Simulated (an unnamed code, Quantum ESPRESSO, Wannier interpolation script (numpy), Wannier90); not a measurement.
# GaFe3: Hall conductivities by two programs, part 2 of 2

The same cell of GaFe3 goes through two programs. Which numbers are robust?

unnamed code, and Quantum ESPRESSO with Wannier90; PBE, plane waves, spinors with spin–orbit coupling; Wannier interpolation.

So far. Step 4 (Sums over the zone): On the meshes from coarse to fine the Hall conductivity along the spin axis at 300 K reads -972, -1048 and -925 S/cm. The last step changes it by about 13 %, so the sum is not converged. Step 5 (SCF on spinors, Quantum ESPRESSO): The run ends ferromagnetic, in the typed pattern.

**7. The interface to Wannier90**

Level of this step: PBE plane-wave DFT on spinors with spin-orbit coupling, PseudoDojo norm-conserving fully relativistic potentials; Wannier functions (Quantum ESPRESSO).

Overlaps between neighbouring points give spreads and the position operator; the spin matrices serve the spin current.

pw2wan.in

```
&inputpp
  outdir = './tmp', prefix = 'w', seedname = 'w'
  write_mmn = .true., write_amn = .true., write_spn = .true., spn_formatted = .true.
/
```

The run is started by

```console
$ OMP_NUM_THREADS=1 mpirun -n 8 pw2wannier90.x -in pw2wan.in > pw2wannier90.out
```

Log:

```text
[excerpt: banner, timings and solver notes left out]
[banner, memory and clock lines left out]
     Reading nscf_save data
     ./tmp/w.save/
     IMPORTANT: XC functional enforced from input :
     Exchange-correlation= PBE
                           (   1   4   3   4   0   0   0)
     Any further DFT definition will be discarded
     Please, verify this is what you really want
     Reading collected, re-writing distributed wavefunctions
      Spin CASE ( non-collinear )
  Wannier mode is: standalone
  -----------------
  *** Reading nnkp
  -----------------
[...]
0.000000    0.000000    0.000000  1  1  1    1.000000
[... cut ...]
  *** Compute  A projections
  Number of local k points =       64
  AMN calculated
  ---------------
  *** Compute  M
  ---------------
  Number of local k points =       64
  MMN calculated
  ------------------
  *** Compute  Spin
  ------------------
  Number of local k points =       64
  SPIN calculated
  *** Orbital terms are not computed
  *** SHC terms are not computed
  ----------------
  *** Write bands
  ----------------
  *** Plot info is not printed
  *** Parity info is not printed
  ------------
  *** Stop pp
  ------------
     Internal routines:
     Internal routines:
```

**8. Subspace and localisation**

Wannier90 first disentangles the subspace, then fixes the gauge.

w.win

```
num_wann = 62
num_bands = 126
exclude_bands = 1-34
dis_win_max = 61.48
dis_froz_max = 20.68
dis_num_iter = 200
dis_conv_tol = 1e-7
dis_mix_ratio = 0.8
num_iter = 200
conv_tol = 1e-6
conv_window = 4
num_print_cycles = 50
guiding_centres = true
spinors = true
spn_formatted = true
write_u_matrices = true
begin projections
f=0.000000,0.000000,0.000000:s;p
f=0.500000,0.500000,0.500000:s;p;d
f=0.750000,0.750000,0.750000:s;p;d
f=0.250000,0.250000,0.250000:s;p;d
end projections
begin unit_cell_cart
ang
 0.00000000 2.89159400 2.89159400
 2.89159400 0.00000000 2.89159400
 2.89159400 2.89159400 0.00000000
end unit_cell_cart
begin atoms_frac
Ga 0.00000000 0.00000000 0.00000000
Fe 0.50000000 0.50000000 0.50000000
Fe 0.75000000 0.75000000 0.75000000
Fe 0.25000000 0.25000000 0.25000000
end atoms_frac
mp_grid = 4 4 4
begin kpoints
 0.0000000000 0.0000000000 0.0000000000
 0.0000000000 0.0000000000 0.2500000000
 0.0000000000 0.0000000000 0.5000000000
 ... (the rest of the uniform mesh)
end kpoints
```

The run is started by

```console
$ OMP_NUM_THREADS=1 mpirun -n 8 wannier90.x w > wannier90.out
```

Log:

```text
[excerpt: banners, tables of k-points and intermediate centres left out]
                                    SYSTEM
                                    ------
                              Lattice Vectors (Ang)
                    a_1     0.000000   2.891594   2.891594
                    a_2     2.891594   0.000000   2.891594
                    a_3     2.891594   2.891594   0.000000
                   Unit Cell Volume:      48.35506  (Ang^3)
                        Reciprocal-Space Vectors (Ang^-1)
                    b_1    -1.086457   1.086457   1.086457
[...]
 All done: wannier90 exiting
```

Wannier90's subspace iteration was stopped at its cap, which is common practice; the check of the interpolation is the first test of the model.

Read from the output:

```yaml
gauge_invariant_spread: 38.57 Å²
diagonal_spread: 8.08e-4 Å²
off_diagonal_spread: 9.649 Å²
total_spread: 48.22 Å²
```

Interpolated by postw90 (geninterp) along a path through the zone, the model misses the run's bands near the Fermi energy by 8.5 meV r.m.s. (106 meV at most).

**9. Interpolation on dense meshes**

The same sums are made on Wannier90's model.

A script takes Wannier90's subspace and gauge as they are, with no iterations of its own, and reads the exact spin matrices. Pairs of states closer than 0.02 eV are damped in the spin and orbital sums (the key broadening serves the optics alone). Meshes are rounded to multiples of the Wannier mesh, and the results are averaged over the point group, which imposes its zeros and equalities. The key l_leaves_out drops the listed p shells from the orbital operator. Vectors are given as (σ_yz, σ_zx, σ_xy). The axis is that of the majority spin, which the programs print as a positive magnetization (up less down electrons); the magnetic moment of electrons points against their spin, so papers that count along it give the other sign.

berry.in

```
seed = w
model = wannier90
reduce_mesh = true
fermi_energy = 17.68164
temperature = 300
threads = 8
electrons = 27
moments = -0.056 -0.056 0.000  1.755 1.755 0.000  1.555 1.555 -0.000  1.555 1.555 0.000
meshes = 20 20 20  40 40 40  64 64 64
outer_window = 7.12 61.48
frozen_window = 7.12 20.68
l_leaves_out = 4 7 10  # p shells of the metals
broadening = 0.05
plane = -0.0 -0.5 -0.5  0 1 0  0 0 1
plane_points = 61
node_window = 0.2
node_mesh = 10
```

The run is started by

```console
$ python berry.py berry.in
```

Log:

```text
Wannier interpolation of Berry-phase quantities

 bands 126, functions 62, k-points 64 (4 4 4), neighbours 8
 states in the outer window: 110 to 125; frozen: 32 to 38
 subspace: Omega_I = 38.5725 A^2 [...]; least singular value of the projections 2.68e-01; [...]; share on the trial orbitals 0.9771
 total spread 48.2223 A^2
   n      centre (A)                     spread (A^2)
   1   -0.2927   -0.3070   -0.2785     1.0081
   2   -0.3605    0.2864    0.2132     1.0080
   3   -0.0897   -0.0846    0.4920     1.0068
   4   -0.0254    0.0445   -0.5046     1.0065
   5    0.4873   -0.0943   -0.1043     1.0068
   6    0.4540    0.1573    0.1628     1.0073
[...]
sums are averaged over 8 operations of the point group (4 with time reversal)
 Fermi level of the model for 27 electrons at 300 K: 17.6483 eV (-33 meV from the typed one)
 model ready after 27 s

 anomalous Hall conductivity at the Fermi level (S/cm)
   mesh            T = 0: yz          zx          xy    |  T: yz          zx          xy       seconds   points summed
   20   20   20       -853.6      -853.6         0.0  |      -709.6      -709.6         0.0      23.5      8000
   40   40   40       -801.7      -801.7         0.0  |      -738.9      -738.9         0.0      31.6     10944
   64   64   64       -849.7      -849.7         0.0  |      -690.8      -690.8         0.0     109.0     39744
 mesh 20 20 20: spin Hall z:xy x:yz y:zx      56.8    -187.2    -189.7; orbital    1698.8    1715.1    1730.2; Nernst   0.142   0.142   0.000
 mesh 40 40 40: spin Hall z:xy x:yz y:zx      28.6    -193.3    -192.0; orbital    1704.2    1719.8    1730.4; Nernst   0.303   0.303   0.000
 mesh 64 64 64: spin Hall z:xy x:yz y:zx      43.2    -195.0    -187.5; orbital    1700.4    1717.2    1729.4; Nernst   0.360   0.360   0.000
 largest part removed by the averaging on the shifted mesh 20 20 20 (noise of model and mesh): ahc 15, shc 60, ohc 42

 at the Fermi level, T = 300 K: states below 27.000, density of states 4.484 /eV a cell
 anomalous Nernst conductivity yz zx xy (A/(m K)):     0.360     0.360     0.000
 plasma energies xx yy zz (eV):    4.914    4.914    4.930
 spin moment of the model (muB):    4.702    4.702    0.000
 orbital moment about the atoms (muB):   0.1806   0.1806   0.0000
 spin Hall conductivity ((hbar/e) S/cm); rows current, columns field
   x         0.0        0.0      193.7
             0.0        0.0     -195.0
          -204.0      187.5        0.0
   y         0.0        0.0      195.0
             0.0        0.0     -193.7
          -187.5      204.0        0.0
   z        37.2       43.2        0.0
           -43.2      -37.2        0.0
             0.0        0.0        0.0
 orbital (atom-centred) Hall conductivity ((hbar/e) S/cm); rows current, columns field
   x         0.0        0.0       -6.3
             0.0        0.0     1717.2
            -6.6    -1729.4        0.0
   y         0.0        0.0    -1717.2
             0.0        0.0        6.3
          1729.4        6.6        0.0
   z         9.8     1700.4        0.0
         -1700.4       -9.8        0.0
             0.0        0.0        0.0
[...]
curvature map on 61 x 61 points: largest |Omega| x y z (A^2)      775.1      582.3      534.7

 touching points of neighbouring bands within 0.2 eV: 40 found (51 s; the search isn't exhaustive)
    k (fractional)              lower band  E-EF (eV)  Chern number
   0.4114  -0.0837   0.3189       29       0.044 line or unresolved
  -0.4698  -0.3715  -0.3715       28       0.198 line or unresolved
   0.4816   0.3846   0.3843       28       0.170 line or unresolved
   0.0213   0.4318   0.4091       29       0.009 line or unresolved
  -0.3281  -0.3390  -0.0004       26       0.062 line or unresolved
  -0.0708   0.4151   0.3357       29       0.010 line or unresolved
   0.4033  -0.4984   0.4019       28       0.130 line or unresolved
   0.3100   0.3315   0.0002       26       0.091 line or unresolved
   0.4205   0.0097   0.4087       29       0.010 line or unresolved
  -0.4171   0.3162   0.2295       26      -0.184 line or unresolved
   0.0346  -0.4696   0.0002       28       0.098 line or unresolved
  -0.4690   0.0558  -0.0002       28       0.084 line or unresolved
  -0.4260  -0.2489  -0.4260       26      -0.005 line or unresolved
   0.2268   0.2260  -0.2124       27      -0.007 line or unresolved
  -0.2505  -0.4260  -0.4269       26      -0.006       -1
   0.0627  -0.0675   0.4945       27       0.003 line or unresolved
  -0.0684   0.0612   0.4944       27       0.003 line or unresolved
  -0.2247   0.1398   0.3177       27      -0.025 line or unresolved
  -0.0531   0.3648   0.4048       29       0.004 line or unresolved
  -0.4644  -0.4055   0.0117       29      -0.048 line or unresolved
   0.0835  -0.2484   0.3142       27      -0.019 line or unresolved
  -0.1437   0.4786  -0.3050       27      -0.010 line or unresolved
  -0.0057  -0.2333  -0.4432       27      -0.018 line or unresolved
   0.1553  -0.2227   0.2861       27       0.011 line or unresolved
   0.4062   0.4142  -0.0076       28      -0.029 line or unresolved
   0.4389   0.2198   0.0000       27      -0.016 line or unresolved
   0.0802  -0.3893  -0.3801       28      -0.058 line or unresolved
  -0.2369  -0.0010  -0.4419       27      -0.020 line or unresolved
   0.4121  -0.2757  -0.2940       26      -0.145 line or unresolved
   0.4094   0.4670  -0.0100       29      -0.048 line or unresolved
   0.1660   0.4261   0.0006       26      -0.002 line or unresolved
  -0.4374   0.4319   0.4954       27       0.003 line or unresolved
   0.0137   0.4139   0.4224       28      -0.009 line or unresolved
  -0.3982  -0.4147  -0.0004       29       0.049 line or unresolved
   0.1853   0.1860  -0.2436       27       0.014 line or unresolved
   0.0132  -0.4165  -0.3925       29       0.001 line or unresolved
   0.4347  -0.4367   0.4968       27       0.004 line or unresolved
   0.3858   0.0417   0.0042       26       0.070 line or unresolved
  -0.3931   0.0760  -0.3765       28      -0.052 line or unresolved
  -0.3950  -0.4751  -0.0180       29      -0.052 line or unresolved

 done after 276 s
```

It took 4.6 min on 8 threads; peak memory 0.93 GiB; 25 min of CPU time.

Counting electrons on the dense mesh moves the Fermi energy by -33 meV from the typed one; the mesh and smearing of the self-consistent run and the miss of the model all enter. All sums of the script use the moved value.

The model follows the run's bands within 1.5 eV of the Fermi energy to 8.5 meV r.m.s. and 106 meV at worst, inside the 50 and 400 meV that were set as limits.

On the meshes from coarse to fine the Hall conductivity along the spin axis at 300 K reads -1004, -1045 and -977 S/cm. The last step changes it by about 7 %.

**10. The two chains compared**

Potentials: norm-conserving in the unnamed code, norm-conserving in Quantum ESPRESSO (the same PseudoDojo files). Cutoffs 980 and 1047.6 eV, self-consistent meshes 6×6×6 and 6×6×6, smearing 0.05 and 0.05 eV.

| quantity | unnamed code | Quantum ESPRESSO |
| --- | --- | --- |
| Hall conductivity along the spin axis (S/cm) | -925 | -977 |
| miss along the path near the Fermi energy, r.m.s. (eV) | 0.009063 | 0.0085 |

The runs together, line yz. The anomalous Hall conductivity, yz by shift of the Fermi energy, zero at the neutral filling:

| shift of the Fermi energy (eV) | unnamed code (S/cm) | Quantum ESPRESSO (S/cm) |
| --- | --- | --- |
| -1.50 | -431 | -421 |
| -1.35 | -167 | -139 |
| -1.20 | -156 | -178 |
| -1.05 | -54.9 | -37.3 |
| -0.95 | -32.5 | -32.3 |
| -0.80 | -571 | -601 |
| -0.65 | -1150 | -1159 |
| -0.50 | -375 | -397 |
| -0.35 | -596 | -625 |
| -0.20 | -70.9 | -40.8 |
| -0.05 | -536 | -574 |
| 0.00 | -654 | -691 |
| 0.05 | -628 | -634 |
| 0.20 | -286 | -270 |
| 0.35 | -286 | -250 |
| 0.50 | -48 | -40.2 |
| 0.65 | -42.7 | -21.9 |
| 0.80 | -20 | -23.2 |
| 0.95 | -30.7 | -32.7 |
| 1.05 | -35 | -40.2 |
| 1.20 | -1.3 | 15.5 |
| 1.35 | 223 | 210 |
| 1.50 | 707 | 552 |

**11. Size in conductance quanta**

The volume an atom is 12.09 Å³, and its cube root, d = 2.30 Å, serves as a length scale. One conductance quantum over that length gives (e²/h)/d = 3.874×10⁻⁵ S / 2.30×10⁻⁸ cm = 1684 S/cm. The computed -977 S/cm is -0.58 of that. For a sample with a resistivity of 50 μΩ cm (σ = 2×10⁴ S/cm, a value assumed for the example) the Hall angle would be -977/20000 = -4.9 %.

**12. Summary of results**

```
Hall conductivity along the spin axis, unnamed          : -925 S/cm
Hall conductivity along the spin axis, Quantum ESPRESSO : -977 S/cm
```

What this shows: The Hall conductivities, -925 and -977, differ by 5.3 % of the larger, which lies inside the last mesh step of the sums (124), so no difference between the programs is shown. In doubt for the unnamed code: the Hall value (not converged in the mesh). A shift of the Fermi energy by ±0.1 eV moves the largest component of the unnamed-code model between -654 and -314 S/cm, so doping, disorder or another functional can change it much. Over the scan the two curves (yz) lie furthest apart at a shift of 1.45 eV (730 against 554), which is 15 % of the larger curve's peak. Both models are summed by one script on like meshes, so this tests the states and the Wannier functions, not the sum. The spin operators differ too: projected for the unnamed code, exact for Quantum ESPRESSO. postw90, at 0 K, on coarse meshes and at the typed Fermi energy (+33 meV from the one used above), gives a Hall vector of (-631, -646, 22) S/cm on 20×20×20; sums at 0 K on such meshes scatter, so these are rough checks. The self-consistent runs give net moments of 6.61 and 6.60 μB a cell. No headline spin Hall value is taken, since the listed components don't have their spin along these moments. Only the intrinsic part is computed; wherever there are carriers, scattering adds side-jump and skew parts of either sign. The typed magnetic state was kept.

Computed beside measured (sizes) at 200 K:

| run | computed (A/(m K)) | measured | ratio |
| --- | --- | --- | --- |
| unnamed code | 0.519 | 5.2 | 0.10 |
| Quantum ESPRESSO | 0.0339 | 5.2 | 0.01 |

**Verdict.** The last run gives 0.01 of the measured value, a clear miss. The computed Nernst values are in doubt, as told above, and sizes hide their signs. Measured values hold side-jump and skew-scattering parts, disorder and temperature, and differ between samples; the intrinsic part is sensitive to where the functional puts states near the Fermi energy.

[Logs and program files are shortened in this print: banners, set-up blocks, solver, clock and traceback lines can be left out without a mark of their own.]

[Logs are printed without paths, hosts, clocks, repeated set-up lines and the standing remarks that a program may print on its own settings, such as how far it seeks lower states.]

[Hosts, paths, dates, database ids (printed as entryN), source tags and the programs' standing remarks are cut or masked in the printed files.]

[Where a cell is said to come from a database of computed structures, the database is the Materials Project.]

[Lattice constants of own cells that a recipe calls measured were typed without a cited source.]

[This study's Quantum ESPRESSO runs used version 7.5.]
